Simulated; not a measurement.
**Angle-resolved view of monolayer TiSeS**

Aim: the bands that angle-resolved photoemission would see on monolayer TiSeS, and the vacuum level.

Method: DFT, PBEsol, plane-wave PAW, default files, scalar-relativistic.

## (1) Set-up

The structure is trigonal, space group P3m1 (No. 156). The conventional cell has a = 3.488 Å, b = 3.488 Å, c = 6.182 Å, α = 90.00°, β = 90.00°, γ = 120.00°. Se has 3 Ti at 2.57 Å nearest. Nearest to Ti lie 3 S at 2.41 Å and 3 Se at 2.57 Å. S has 3 Ti at 2.41 Å nearest. Farther neighbours and most contacts between anions are not listed.

## (2) The crystal that the slab is cut from

The crystal itself, as given and without relaxation, is the reference for what the surface changes.

Contents of input.yaml:

```yaml
crystal:
  lattice:
    - [3.4882679803, 0.0, 0.0]
    - [-1.7441339901, 3.0209286861, 0.0]
    - [0.0, 0.0, 6.18189375]
  atoms:
    - { symbol: Se, position: [0.6666666667, 0.3333333333, 0.24321068] }
    - { symbol: Ti, position: [0.3333333333, 0.6666666667, 0.9859768] }
    - { symbol: S, position: [0.0, 0.0, 0.77081351] }
kpoints:
  mp_grid: { grid: [6, 6, 4] }
scf:
  occupations: { method: fermi_dirac, width: 0.05 }
  n_extra_bands: 4
hamiltonian:
  xc: pbesol
  pseudopotentials: { kind: paw }
output:
  forces: true
  stress: true
```

Run with:

```console
$ dft run input.yaml --threads 2 --pin off --max-ram 4096MiB --backend cpu --events-out ev --progress --plain --runs-dir out
```

Numbers of over 12 decimals in the logs are rounded to 6 here.

Output:

```text
scf.n_extra_bands = 4 over 17 filled bands (N_el = 34.0): the run solves 21 bands
Engine: dft, aarch64-unknown-linux-gnu
Pseudopotentials: kind: paw
Pseudopotential: Se, paw, valence charge 16, recommended cutoff 420 eV (normal), Se.paw
Pseudopotential: Ti, paw, valence charge 12, recommended cutoff 420 eV (normal), Ti.paw
Pseudopotential: S, paw, valence charge 6, recommended cutoff 420 eV (normal), S.paw
Functional definition: PBEsol
  exchange = pbesol_x
  correlation = pbesol_c
Crystal: 3 atoms, lattice volume = 65.144 Å³
Basis set: ecut = 420 eV, 1287 PW (Γ), exchange–correlation on 48×48×90 points (8 copies of the dense FFT grid, shifted against one another)
Bands: 21, of which v1, the nominal top of the filled ones, is band 17 counted from 1 (16 counted from 0)
Symmetry: 6 space group operations
Space group: P3m1 (ITA 156), of the structure as read, at distance tolerance 4.0e-5 Å
k-points: 24 of 144 (time reversal used)
Non-local potential: Se, projectors of the file, l = 0: 2, l = 1: 2, l = 2: 3, l = 3: 1
Non-local potential: Ti, projectors of the file, l = 0: 3, l = 1: 2, l = 2: 3, l = 3: 1
Non-local potential: S, projectors of the file, l = 0: 2, l = 1: 2, l = 2: 2
PAW form: soft (Blöchl's): semilocal exchange-correlation on the pseudo side does not see the compensation charge
PAW frozen core: Se, regenerated for the run's functional, and the local potential with it (the file was generated under x = pbe(κ = 0.804, μ = 0.219515), c = pbe(β = 0.066725))
PAW frozen core: Ti, regenerated for the run's functional, and the local potential with it (the file was generated under x = pbe(κ = 0.804, μ = 0.219515), c = pbe(β = 0.066725))
PAW frozen core: S, regenerated for the run's functional, and the local potential with it (the file was generated under x = pbe(κ = 0.804, μ = 0.219515), c = pbe(β = 0.066725))
PAW one-centre angular grid: Se, 590 points (default); XC on 64 Gauss nodes
PAW one-centre angular grid: Ti, 590 points (default); XC on 64 Gauss nodes
PAW one-centre angular grid: S, 110 points (default); XC on 64 Gauss nodes
Initial density: superposition of atomic densities (neutral atoms: chi_scale 0, normalization atom), corrected by the library's trained network
Initial wavefunctions: pseudopotential atomic-orbital guess
Functional: x = pbesol(κ = 0.804, μ = 0.123457), c = pbesol(β = 0.046)
SCF iter   1: F=—  HF=-8786.712071 eV  |F-HF|=—  |Δ(HF+E_count)|=         —  Δρ=4.61e-3  dr2=2.25e-2  ethr=1.77e-3  ⟨swp⟩=5.3  Hψ=2270  notcnv=0
preconditioner: auto → LDOS  [metal: Δε(μ)=0.116 eV  Ē_g=6.878 eV  σ=0.050 eV  W_gap=0.47  n_scr=22 (ndim 8)  ℏωp=18.4 eV  f_vac=0.060  D(μ)=1.18/eV (n_scr^D=2)  β→1.0]
SCF iter   2: F=—  HF=-8786.709441 eV  |F-HF|=—  |Δ(HF+E_count)|=   2.63e-3  Δρ=2.93e-3  dr2=1.02e-2  ethr=6.62e-5  ⟨swp⟩=3.0  Hψ=1200  notcnv=0
SCF iter   3: F=—  HF=-8786.706949 eV  |F-HF|=—  |Δ(HF+E_count)|=   2.49e-3  Δρ=7.90e-4  dr2=1.04e-3  ethr=3.01e-5  ⟨swp⟩=2.0  Hψ=782  notcnv=0
SCF iter   4: F=—  HF=-8786.706794 eV  |F-HF|=—  |Δ(HF+E_count)|=   1.55e-4  Δρ=2.17e-4  dr2=6.29e-5  ethr=3.05e-6  ⟨swp⟩=2.0  Hψ=625  notcnv=0
SCF iter   5: F=—  HF=-8786.706789 eV  |F-HF|=—  |Δ(HF+E_count)|=   5.06e-6  Δρ=5.74e-5  dr2=1.70e-6  ethr=1.85e-7  ⟨swp⟩=2.2  Hψ=705  notcnv=0
SCF iter   6: F=—  HF=-8786.706789 eV  |F-HF|=—  |Δ(HF+E_count)|=   2.15e-7  Δρ=1.59e-5  dr2=1.13e-7  ethr=5.00e-9  ⟨swp⟩=2.0  Hψ=751  notcnv=0
SCF iter   7: F=-8786.706789 eV  HF=-8786.706789 eV  |F-HF|=3.33e-9  |Δ(HF+E_count)|=   1.19e-7  Δρ=4.91e-6  dr2=1.35e-8  ethr=2.94e-10  ⟨swp⟩=4.0  Hψ=1604  notcnv=0
SCF 1 converged in 7 iterations: F = -8786.706789 eV  dr2 = 1.35e-8
  greatest PAW one-centre occupation: 1.000 electrons in one spin orbital (limit 2), on the Se atom at site 0 (counted from 0), in its partial waves of l = 2
SCF converged after 7 iterations
Free energy (F): -8786.706789 eV
Harris-Foulkes:  -8786.706789 eV  (|F-HF|=3.33e-9)
Internal energy: -8786.697226 eV  (E = F + TS)
E sigma→0 (E₀):  -8786.702008 eV
Entropy (-TS):   -0.009563 eV (-3.188 meV/atom)
Fermi energy:    7.912468 eV
--- Per-component energies (eV) ---
  E_band       = -606.342011
  E_kinetic    = 496.115266
  E_local      = -4283.113019  (includes V_loc(G=0)·N_el)
  E_nonlocal   = -556.550389
  E_hartree    = 2000.100521
  E_xc         = -296.455309
  E_vxc        = -307.334626  (∫ρ·V_xc dr)
  E_paw        = -3473.267541  (= ΣΔE_a)
  E_vpaw       = 44.337166  (= ΣTr[D̂ρ^β])
  E_aug_tail   = -0.000491  (compensation charges beyond the density's cutoff)
  E_ewald      = -2674.736048
  E_core_change = 1.209784  (= ΣΔE_core)
  E_smearing   = -0.009563  (= −TS)
  E_closure    = 0.000000  (closes the sum)
  Σ components = -8786.706789   (vs F -8786.706789, Δ=0.00e0)
--- Forces (eV/Å), atoms counted from 1 ---
  atom   1  Se     0.00000000     0.00000000     0.08618100
  atom   2  Ti    -0.00000000    -0.00000000    -0.16795928
  atom   3  S     -0.00000000    -0.00000000     0.08175065
  max |Σ_I F_I| component: 2.76e-5 eV/Å
--- Stress (GPa, compression-positive) ---
       -3.797923       0.000000      -0.000000
        0.000000      -3.797923      -0.000000
       -0.000000      -0.000000      -0.789716
  P = ⅓ Tr σ = -2.7952 GPa (-27.952 kbar)
```

Run time: 1.9 s. Hardware: 2 threads of Arm Neoverse V1, shared host; peak memory 0.36 GiB; 3.6 s of CPU time.

Reading the cycles: dr2 is the Hartree energy of the density residual (eV), the measure of convergence; HF is the Harris–Foulkes estimate of the energy, which meets the free energy F at convergence.

This step gave:

```
free energy             : -8786.7068 eV
energy at zero smearing : -8786.7020 eV
smearing term TS        : 0.009563 eV
Fermi energy            : 7.912 eV
symmetry operations     : 6
pressure                : -2.795 GPa
```

Forces of up to 0.17 eV/Å remain, so this geometry is not at rest at this level. At -2.8 GPa the cell is away from the equilibrium volume of this level: left free, it would shrink.

## (3) Relaxation

Levels and vacuum steps follow bond lengths, so the atoms are relaxed first. A dipole correction cancels the field between unlike faces. A dispersion term is on.

The cell differs from the one that the last finished run ended in (c 6.182 → 17.920 Å).

Contents of input.yaml:

```yaml
crystal:
  lattice:
    - [3.48826798, 0.0, 0.0]
    - [-1.74413399, 3.020928686, 0.0]
    - [0.0, 0.0, 17.9203091127]
  atoms:
    - { symbol: Se, position: [0.666666667, 0.333333333, 0.581480434] }
    - { symbol: Ti, position: [0.333333333, 0.666666667, 0.492743543] }
    - { symbol: S, position: [0.0, 0.0, 0.418519566] }
kpoints:
  mp_grid: { grid: [12, 12, 1] }
scf:
  occupations: { method: fermi_dirac, width: 0.05 }
  n_extra_bands: 8
hamiltonian:
  xc: pbesol
  pseudopotentials: { kind: paw }
  dispersion: d3bj
output:
  forces: true
  write_potential: true
  volumetric_format: []
efield:
  axis: 3
  dipole_correction: true
relax:
  f_tol: 0.03
  max_steps: 45
  cell: { fix: [c, alpha, beta] }
```

Output:

```text
[...]
Crystal: 3 atoms, lattice volume = 188.841 Å³
Basis set: ecut = 420 eV, 3689 PW (Γ), exchange–correlation on 48×48×240 points (8 copies of the dense FFT grid, shifted against one another)
Bands: 25, of which v1, the nominal top of the filled ones, is band 17 counted from 1 (16 counted from 0)
Symmetry: 6 space group operations
[...]
k-points: 19 of 144 (time reversal used)
[...]
SCF iter   1: F=—  HF=-8787.344737 eV  |F-HF|=—  |Δ(HF+E_count)|=         —  Δρ=3.55e-3  dr2=1.30e-1  ethr=1.77e-3  p=0.025 e·Å  D=2.43e-2 V/Å  ΔV_dip=-0.44 eV  dr2_dipole=3.43e-2  V_vac-E_F(+/−)=5.37/5.80 eV  ⟨swp⟩=8.4  Hψ=2675  notcnv=0  defer=6
efield: sawtooth ramp at fractional position 0.9500 (placed from the atoms, in the widest stretch of the axis that holds none; the zero of the levels goes with the place), width 0.1000; the density the first Hamiltonian is built on has a dipole p = 0.025 e·Å; the dipole correction subtracts the counter field D = 2.43e-2 V/Å, which shifts the + side's vacuum level by -0.44 eV against the − side's; the planar-averaged density in the ramp window peaks in size at 7.6e-5 e/Å³
[...]
SCF iter   2: F=—  HF=-8787.494680 eV  |F-HF|=—  |Δ(HF+E_count)|=   1.50e-1  Δρ=1.13e-2  dr2=1.66e0  ethr=3.84e-4  p=-0.071 e·Å  D=-6.78e-2 V/Å  ΔV_dip=1.22 eV  dr2_dipole=4.36e-1  V_vac-E_F(+/−)=6.37/5.15 eV  ⟨swp⟩=3.7  Hψ=1007  notcnv=0  defer=30  recentre
[...]
SCF iter   8: F=-8787.329955 eV  HF=-8787.329955 eV  |F-HF|=3.42e-8  |Δ(HF+E_count)|=   9.17e-8  Δρ=1.76e-6  dr2=4.94e-9  ethr=2.94e-10  p=0.004 e·Å  D=3.37e-3 V/Å  ΔV_dip=-0.06 eV  dr2_dipole=8.90e-11  V_vac-E_F(+/−)=5.50/5.56 eV  ⟨swp⟩=10.0  Hψ=2823  notcnv=0
SCF 1 converged in 8 iterations: F = -8787.329955 eV  dr2 = 4.94e-9
[...]
relax step   1: F+E_penalty+E_count = -8787.32995537 eV  Δ(F+E_penalty+E_count) = +0.000e0 eV  max|allowed force component| = 2.565e-1 eV/Å  Δτ_max = 0.0000 Å  P = -1.307 GPa  Ω = 188.841 Å³  fix = [c, alpha, beta]  reactions: c -0.402 GPa  (8 SCF iters, dr2 threshold 1.00e-7 eV, accepted)
Crystal: 3 atoms, lattice volume = 176.745 Å³
Basis set: ecut = 420 eV, 3503 PW (Γ), exchange–correlation on 48×48×240 points (8 copies of the dense FFT grid, shifted against one another)
[...]
iter 1 solved again at ethr=2.66e-4 eV; its pass at ethr=3.10e-3 eV (dr2=9.05e-2 eV) is discarded
SCF iter   1: F=—  HF=-8787.406487 eV  |F-HF|=—  |Δ(HF+E_count)|=         —  Δρ=3.85e-3  dr2=9.19e-2  ethr=2.66e-4  p=0.003 e·Å  D=3.37e-3 V/Å  ΔV_dip=-0.06 eV  dr2_dipole=5.40e-3  V_vac-E_F(+/−)=5.71/5.77 eV  ⟨swp⟩=2.5  Hψ=3074  notcnv=0
efield: sawtooth ramp at fractional position 0.9500 (handed on by an earlier solve), width 0.1000; the density the first Hamiltonian is built on has a dipole p = 0.003 e·Å; the dipole correction subtracts the counter field D = 3.37e-3 V/Å, which shifts the + side's vacuum level by -0.06 eV against the − side's; the planar-averaged density in the ramp window peaks in size at 7.3e-6 e/Å³
[...]
SCF iter   2: F=—  HF=-8787.422139 eV  |F-HF|=—  |Δ(HF+E_count)|=   1.57e-2  Δρ=4.98e-3  dr2=2.22e-1  ethr=2.66e-4  p=0.026 e·Å  D=2.66e-2 V/Å  ΔV_dip=-0.48 eV  dr2_dipole=2.66e-2  V_vac-E_F(+/−)=4.94/5.42 eV  ⟨swp⟩=3.3  Hψ=937  notcnv=0  defer=9  recentre
[...]
SCF iter   6: F=-8787.395305 eV  HF=-8787.395305 eV  |F-HF|=1.15e-7  |Δ(HF+E_count)|=   2.17e-6  Δρ=9.91e-6  dr2=1.65e-7  ethr=8.82e-10  p=0.007 e·Å  D=7.11e-3 V/Å  ΔV_dip=-0.13 eV  dr2_dipole=9.89e-10  V_vac-E_F(+/−)=5.39/5.52 eV  ⟨swp⟩=11.2  Hψ=3254  notcnv=0
SCF 2 converged in 6 iterations: F = -8787.395305 eV  dr2 = 1.65e-7
  Residual-converged pass: ⟨swp⟩=1.1  Hψ=552  notcnv=0  max |occ|·‖R‖ = 7.1e-9 eV (tolerance 1.0e-8 eV)  dr2=1.65e-7  dr2_onsite=2.96e-8  max |Δocc| = 2.7e-11
relax step   2: F+E_penalty+E_count = -8787.39530463 eV  Δ(F+E_penalty+E_count) = -6.535e-2 eV  max|allowed force component| = 1.782e-1 eV/Å  Δτ_max = 0.0492 Å  P = -0.344 GPa  Ω = 176.745 Å³  energy of the carried Pulay correction = +3.089e-4 eV  fix = [c, alpha, beta]  reactions: c -0.364 GPa  (6 SCF iters, dr2 threshold 3.00e-7 eV, accepted)
Crystal: 3 atoms, lattice volume = 175.571 Å³
[...]
SCF iter   5: F=-8787.396855 eV  HF=-8787.396855 eV  |F-HF|=3.85e-7  |Δ(HF+E_count)|=   2.57e-6  Δρ=1.23e-5  dr2=2.64e-7  ethr=8.82e-10  p=0.005 e·Å  D=5.29e-3 V/Å  ΔV_dip=-0.09 eV  dr2_dipole=8.32e-10  V_vac-E_F(+/−)=5.39/5.48 eV  ⟨swp⟩=9.9  Hψ=3454  notcnv=0
SCF 3 converged in 5 iterations: F = -8787.396855 eV  dr2 = 2.64e-7
relax step   3: F+E_penalty+E_count = -8787.39685519 eV  Δ(F+E_penalty+E_count) = -1.551e-3 eV  max|allowed force component| = 1.074e-1 eV/Å  Δτ_max = 0.0148 Å  P = +0.175 GPa  Ω = 175.571 Å³  energy of the carried Pulay correction = +3.400e-4 eV  fix = [c, alpha, beta]  reactions: c +0.240 GPa  (5 SCF iters, dr2 threshold 3.00e-7 eV, accepted)
[...]
relax step   4: F+E_penalty+E_count = -8787.39758479 eV  Δ(F+E_penalty+E_count) = -7.296e-4 eV  max|allowed force component| = 1.269e-2 eV/Å  Δτ_max = 0.0079 Å  P = -0.003 GPa  Ω = 175.644 Å³  energy of the carried Pulay correction = +3.380e-4 eV  fix = [c, alpha, beta]  reactions: c -0.009 GPa  (5 SCF iters, dr2 threshold 3.00e-7 eV, accepted)
[...]
SCF iter   1: F=—  HF=-8787.397241 eV  |F-HF|=—  |Δ(HF+E_count)|=         —  Δρ=2.92e-5  dr2=2.79e-7  ethr=1.07e-6  p=0.006 e·Å  D=5.74e-3 V/Å  ΔV_dip=-0.10 eV  dr2_dipole=4.02e-11  V_vac-E_F(+/−)=5.38/5.49 eV  ⟨swp⟩=3.3  Hψ=3942  notcnv=0
[...]
eigensolver tolerance schedule: the retry pair's looser diagonalisation over-reported the residual by 1309.15 of it (diagonalisation noise at 0.83 of the residual, at the tolerance the schedule requests for it); recorded, not acted on — ethr = c·dr2/N_el stays at c = 1.0e-1
[...]
SCF iter   2: F=—  HF=-8787.397236 eV  |F-HF|=—  |Δ(HF+E_count)|=   4.89e-6  Δρ=6.40e-6  dr2=2.26e-7  ethr=8.20e-10  p=0.006 e·Å  D=5.70e-3 V/Å  ΔV_dip=-0.10 eV  dr2_dipole=2.62e-8  V_vac-E_F(+/−)=5.39/5.49 eV  ⟨swp⟩=3.5  Hψ=973  notcnv=0
[...]
SCF iter   6: F=-8787.397236 eV  HF=-8787.397236 eV  |F-HF|=1.15e-10  |Δ(HF+E_count)|=  4.55e-10  Δρ=6.79e-8  dr2=6.28e-12  ethr=1.00e-12  p=0.006 e·Å  D=5.73e-3 V/Å  ΔV_dip=-0.10 eV  dr2_dipole=1.03e-13  V_vac-E_F(+/−)=5.38/5.49 eV  ⟨swp⟩=7.4  Hψ=2712  notcnv=0
SCF 5 converged in 6 iterations: F = -8787.397236 eV  dr2 = 6.28e-12
relax step   5: F+E_penalty+E_count = -8787.39723618 eV  Δ(F+E_penalty+E_count) = +3.486e-4 eV  max|allowed force component| = 1.268e-2 eV/Å  Δτ_max = 0.0000 Å  P = -0.002 GPa  Ω = 175.644 Å³  fix = [c, alpha, beta]  reactions: c -0.008 GPa  stress off target by 4.86e-4 GPa on what of the cell is left free  SCF on the basis re-selected at this cell (its energy is not comparable with the rows above)  (6 SCF iters)
basis re-selected at this cell: Δ(F+E_penalty+E_count) = +3.486e-4 eV, ΔP = +0.001 GPa vs the last step (what re-selecting the basis moved, of the pressure what is left beyond the Pulay correction that the steps carried, after the strain that the cell walked since its last selection, with what the two solves' SCF thresholds leave and, on support functions, any second-order correction that the steps lacked; it is no m [...]
SCF converged after 6 iterations
Free energy (F): -8787.397236 eV
[...]
Internal energy: -8787.389136 eV  (E = F + TS)
E sigma→0 (E₀):  -8787.393186 eV
Entropy (-TS):   -0.008101 eV (-2.700 meV/atom)
Fermi energy:    -0.512577 eV
Dipole field:    D = 0.005729 V/Å  (p = 0.005561 e·Å, saw-weighted, corrected)
Work function:   Φ+ = 5.3845 eV   Φ− = 5.4871 eV
Levels:          The Fermi level and band energies are counted from a zero that moves with the ramp; work functions are not
[...]
--- Forces (eV/Å), atoms counted from 1 ---
  atom   1  Se     0.00000000    -0.00000000     0.00609882
  atom   2  Ti     0.00000000     0.00000000    -0.01268109
  atom   3  S     -0.00000000     0.00000000     0.00658281
  max |Σ_I F_I| component: 5.36e-7 eV/Å
--- Stress (GPa, compression-positive) ---
        0.000486       0.000000       0.000000
        0.000000       0.000486       0.000000
        0.000000       0.000000      -0.008441
  P = ⅓ Tr σ = -0.0025 GPa (-0.025 kbar)
--- Band table (eV; the first three rows and the last of 19) ---
  k-point 0: bands = [... 13 lower, -3.0483, -2.2764, 0.0479, 0.0479, 0.1431, 0.1431, 0.4684, 3.3397, ... 4 higher]
  k-point 1: bands = [... 13 lower, -3.0277, -2.0112, -0.8071, -0.4730, 0.2138, 0.6345, 0.7876, 2.9551, ... 4 higher]
  k-point 2: bands = [... 13 lower, -2.9888, -2.1510, -1.6696, -0.9601, 0.0763, 1.0204, 1.0410, 2.4712, ... 4 higher]
  k-point 18: bands = [... 13 lower, -4.7292, -3.4365, -3.0558, -2.9153, 0.8760, 1.0974, 1.1464, 2.7114, ... 4 higher]
--- Relaxed structure (4 steps of the walk, 4 accepted, 1 SCFs on fresh bases) ---
  F+E_penalty+E_count = -8787.39723618 eV   max|allowed force component| = 1.268e-2 eV/Å   (the final SCF, on the basis selected at the relaxed cell)
  cell:  # Å, volume = 175.6437 Å³
    - [3.364172, -9.184956419700202e-18, 0]
    - [-1.682086, 2.913458, 0]
    - [0, 0, 17.9203091127]
  atoms:
    - { symbol: Se, position: [0.666667, 0.333333, 0.583945] }
    - { symbol: Ti, position: [0.333333, 0.666667, 0.492509] }
    - { symbol: S, position: [0, 0, 0.416290] }
```

Run time: 18 s. Hardware: 2 threads; peak memory 0.45 GiB.

The steps of the relaxation:

| step | energy less that of the first step (eV) | largest force component (eV/Å) | pressure (GPa) | volume (Å³) |
| --- | --- | --- | --- | --- |
| 1 | 0.0000 | 0.2565 | -1.31 | 188.84 |
| 2 | -0.0654 | 0.1782 | -0.34 | 176.74 |
| 3 | -0.0669 | 0.1074 | 0.17 | 175.57 |
| 4 | -0.0676 | 0.0127 | 0.00 | 175.64 |
| 5* | -0.0673 | 0.0127 | 0.00 | 175.64 |

Relaxation steps marked * repeat the geometry before them on a plane-wave basis chosen anew for their cell, so energy and pressure can jump there.

Forces are held to the 6 operations that the run works with; a distortion that breaks them can't arise in this run.

| cell as run | before | after | change |
| --- | --- | --- | --- |
| a (Å) | 3.488 | 3.364 | -3.6 % |
| b (Å) | 3.488 | 3.364 | -3.6 % |

The atoms that moved most (Å, along periodic axes as changes of fractional coordinates times the final cell, across vacuum about the mean position):

```csv
atom,dx,dy,dz,length
Se1,0.000,0.000,0.044,0.044
S3,0.000,0.000,-0.040,0.040
```

Final coordinates:

```
Se Ti S
1.0
     3.36417    0.00000    0.00000
    -1.68209    2.91346    0.00000
     0.00000    0.00000   17.92031
Se Ti S
1 1 1
Cartesian
  1.6821 0.9712 10.4645
  0.0000 1.9423 8.8259
  0.0000 0.0000 7.4600
```

This step gave:

| Quantity | Value |
| --- | --- |
| free energy | -8787.3972 eV |
| energy at zero smearing | -8787.3932 eV |
| smearing term TS | 0.008101 eV |
| Fermi energy | -0.5126 eV |
| pressure | -0.002490 GPa |
| work function, upper face | 5.385 eV |
| work function, lower face | 5.487 eV |

The relaxation ends with a largest force component of 0.013 eV/Å.

(Continued in part 2 of 3.)

[Logs are printed without paths, hosts, clocks, repeated set-up lines and the standing remarks that a program may print on its own settings, such as how far it seeks lower states.]

[Hosts, paths, dates, database ids (printed as entryN), source tags and the programs' standing remarks are cut or masked in the printed files.]

[Maps of the electrostatic potential energy from the program leave out the sawtooth potential of an applied field or a dipole correction, so their vacuum need not be flat; work functions include it.]
